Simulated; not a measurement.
## Moving the knobs of a GW run on LaRhO3 (Pnma)

A base run on LaRhO3 (Pnma), then changed inputs.

Calculated with an electronic-structure code; G0W0 on LDA, plane waves, PAW.

Most raw output is cut from this account.

## (1) Starting point

Symmetry: Pnma, No. 62, orthorhombic system. The conventional cell has a = 5.700 Å, b = 7.897 Å, c = 5.524 Å, α = 90.00°, β = 90.00°, γ = 90.00°. Nearest to La lie 8 O at 2.37 to 2.75 Å. Nearest to Rh lie 6 O at 2.04 to 2.07 Å. Nearest to O lie 2 Rh at 2.05 to 2.07 Å and 3 La at 2.40 to 2.75 Å. O has 2 Rh at 2.04 Å and 2 La at 2.37 to 2.48 Å nearest. Farther neighbours and most contacts between anions are not listed.

The cell and positions come from the Crystallography Open Database and are kept as given unless a step says otherwise. Spin-orbit coupling is left out unless a step names it. The default PAW set here is soft_2. Its files were made with PBE.

## (2) The base run: 2×2×2 mesh, 434 empty bands, screening to 84 eV

Now the one-shot GW correction: screening in the RPA, then the self-energy of the levels asked for.

input.yaml

```yaml
crystal:
  lattice:
    - [5.7005, 0.0, 0.0]
    - [0.0, 7.8968, 0.0]
    - [0.0, 0.0, 5.5242]
  atoms:
    - { symbol: La, position: [0.44296, 0.25, 0.51397] }
    - { symbol: La, position: [0.05704, 0.75, 0.01397] }
    - { symbol: La, position: [0.94296, 0.25, 0.98603] }
    - { symbol: La, position: [0.55704, 0.75, 0.48603] }
    - { symbol: Rh, position: [0.0, 0.0, 0.5] }
    - { symbol: Rh, position: [0.5, 0.0, 0.0] }
    - { symbol: Rh, position: [0.5, 0.5, 0.0] }
    - { symbol: Rh, position: [0.0, 0.5, 0.5] }
    - { symbol: O, position: [0.2022, 0.0475, 0.803] }
    - { symbol: O, position: [0.2978, 0.9525, 0.303] }
    - { symbol: O, position: [0.7022, 0.4525, 0.697] }
    - { symbol: O, position: [0.7978, 0.5475, 0.197] }
    - { symbol: O, position: [0.7978, 0.9525, 0.197] }
    - { symbol: O, position: [0.7022, 0.0475, 0.697] }
    - { symbol: O, position: [0.2978, 0.5475, 0.303] }
    - { symbol: O, position: [0.2022, 0.4525, 0.803] }
    - { symbol: O, position: [0.0204, 0.25, 0.4082] }
    - { symbol: O, position: [0.4796, 0.75, 0.9082] }
    - { symbol: O, position: [0.5204, 0.25, 0.0918] }
    - { symbol: O, position: [0.9796, 0.75, 0.5918] }
kpoints:
  mp_grid: { grid: [2, 2, 2] }
hamiltonian:
  xc: lda
scf:
  occupations: { method: fixed }
gw:
  n_empty_bands: 434
  ecut_chi: 84
  qp_bands: [v4, c4]
  qp_kpoints: band_edges
  screening: { model: contour_deformation }
```

Command:

```
$ dft run input.yaml --threads 24 --pin off --max-ram 82944MiB --backend cuda --events-out ev --progress --plain --runs-dir out --devices 1 --max-vram 78GiB
```

The job ended after 7.1 s (1 × NVIDIA GB200 (shared by 2 runs) with 24 threads of Arm Neoverse V2, shared host; peak memory 2 GiB).

This step gave:

- bands summed: 526
- RPA ε∞ on this mesh (eigenvalues): 7.591, 8.105, 8.641
- plane waves in the screening matrix: 431
- q-points in the mesh: 8
- G0W0 gap on the mesh: 1.097 eV
- k of the valence top: 0, 0, 0
- k of the conduction bottom: 0, 0, 0
- starting gap on the mesh: 0.5396 eV
- Z at the valence top: 0.6872
- Z at the conduction bottom: 0.6874
- least direct G0W0 gap on the computed points: 1.097 eV

The gap on the mesh goes from 0.54 eV to 1.10 eV, a correction of +0.56 eV. Between the two edge states, bare exchange in place of the xc potential would open the gap by 7.22 eV, and correlation takes back 6.66 eV.

## (3) Variant: larger pair-density box

input.yaml, as its differences from that of step 2:

```diff
@@ -33,4 +33,4 @@
 gw:
-  n_empty_bands: 434
-  ecut_chi: 84
+  n_empty_bands: 564
+  ecut_chi: 100
   qp_bands: [v4, c4]
@@ -38 +38,2 @@
   screening: { model: contour_deformation }
+  ecutfock_ratio: 2
```

Wall time 8.9 s (1 × NVIDIA GB200 (shared by 2 runs) with 24 threads); peak memory 2.3 GiB; 26 s of CPU time.

The G0W0 gap on the mesh is 1.096 eV.

Against the base:

```
              setting  base  variant
          empty bands   434      564
screening cutoff (eV)    84      100
       ecutfock ratio     -        2
```

```
                                    quantity  variant   base
                    starting gap on the mesh    0.540  0.540
                        G0W0 gap on the mesh    1.096  1.097
least direct G0W0 gap on the computed points    1.096  1.097
                        Z at the valence top    0.685  0.687
                  Z at the conduction bottom    0.684  0.687
```

## (4) Variant: wider window of levels

input.yaml, as its differences from that of step 3:

```diff
@@ -35,5 +35,4 @@
   ecut_chi: 100
-  qp_bands: [v4, c4]
-  qp_kpoints: band_edges
+  qp_bands: [v6, c4]
+  qp_kpoints: [[0, 0, 0]]
   screening: { model: contour_deformation }
-  ecutfock_ratio: 2
```

Wall time 6 s (1 × NVIDIA GB200 (shared by 2 runs) with 24 threads); peak memory 2 GiB; 23 s of CPU time.

Absolute levels on the run's own zero. QP, by row:

| k index | band | KS (eV) | Sigma_x (eV) | Sigma_c (eV) | Vxc (eV) | Z | QP linearised (eV) | QP (eV) | source | doubts |
| --- | --- | --- | --- | --- | --- | --- | --- | --- | --- | --- |
| 0 | 87 | 12.79 | -29 | 3.296 | -26.13 | 0.6551 | 13.21 | 13.22 | root |  |
| 0 | 88 | 12.82 | -28.27 | 2.463 | -26.32 | 0.6665 | 13.33 | 13.34 | root |  |
| 0 | 89 | 13.08 | -30.14 | 4.948 | -25.47 | 0.6527 | 13.35 | 13.36 | root |  |
| 0 | 90 | 13.24 | -29.88 | 4.968 | -25.17 | 0.6645 | 13.5 | 13.5 | root |  |
| 0 | 91 | 13.49 | -29.56 | 4.237 | -25.65 | 0.68 | 13.81 | 13.81 | root |  |
| 0 | 92 | 13.72 | -30.17 | 4.552 | -25.92 | 0.6851 | 14.01 | 14.02 | root |  |
| 0 | 93 | 14.26 | -23.55 | -2.114 | -26.52 | 0.6844 | 15.14 | 15.11 | root |  |
| 0 | 94 | 14.29 | -23.12 | -2.295 | -26.28 | 0.6864 | 15.19 | 15.16 | root |  |
| 0 | 95 | 14.4 | -23.58 | -2.087 | -26.52 | 0.6877 | 15.29 | 15.25 | root |  |
| 0 | 96 | 14.71 | -21.34 | -4.245 | -26.58 | 0.6735 | 15.76 | 15.7 | root |  |

Against the base:

```
              setting        base      variant
          empty bands         434          564
screening cutoff (eV)          84          100
         levels asked    v4 to c4     v6 to c4
         points asked  band edges  [[0, 0, 0]]
```

## (5) Outcome

| Property | Result |
| --- | --- |
| base | 1.10 eV, 7.1 s |
| larger pair-density box | 1.10 eV, 8.9 s |
| wider window of levels | direct gap at the listed points 1.10 eV, 6 s |

Larger pair-density box: the gap moves by −0.001 eV. The variant differs from the base in empty bands, screening cutoff and ecutfock ratio together, so the change can't be laid to one of them. Wider window of levels: only the listed points were computed; the least direct gap there is 1.10 eV, with empty bands, screening cutoff, levels asked and points asked changed against the base. All runs here use a coarse mesh and modest cutoffs; they test settings and are not final values. The 2×2×2 mesh is coarse for this cell (its supercell is 11 Å along the shortest edge). The RPA ε∞ on it, from the LDA start, is 7.59, 8.11 and 8.64; such meshes misread the long-range screening, most where the gap is narrow. Empty 4f levels lie among the conduction bands. Their place in the start is unsure; it enters the screening, and the edge itself where they lie low. The runs have no spin polarisation. For a closed low-spin shell that is the natural state; where a d or f shell is open it is a constraint, and the gap is then not the crystal's own. With d states at the gap, one-shot GW leans hard on its start. The many-body steps are scalar-relativistic: spin-orbit coupling is not in them.

[Paths, hosts, dates, memory and timing lines, banners, echoed tables and standing remarks are left out of the program output.]

[Logs are printed without paths, hosts, clocks, repeated set-up lines and the standing remarks that a program may print on its own settings, such as how far it seeks lower states.]

[Runs of the session that timed out or met a known fault of the program may be left out.]

[Cells called generated may have been cut or substituted from an entry of the Crystallography Open Database or the Materials Project.]

[Hosts, paths, dates, database ids (printed as entryN), source tags and the programs' standing remarks are cut or masked in the printed files.]
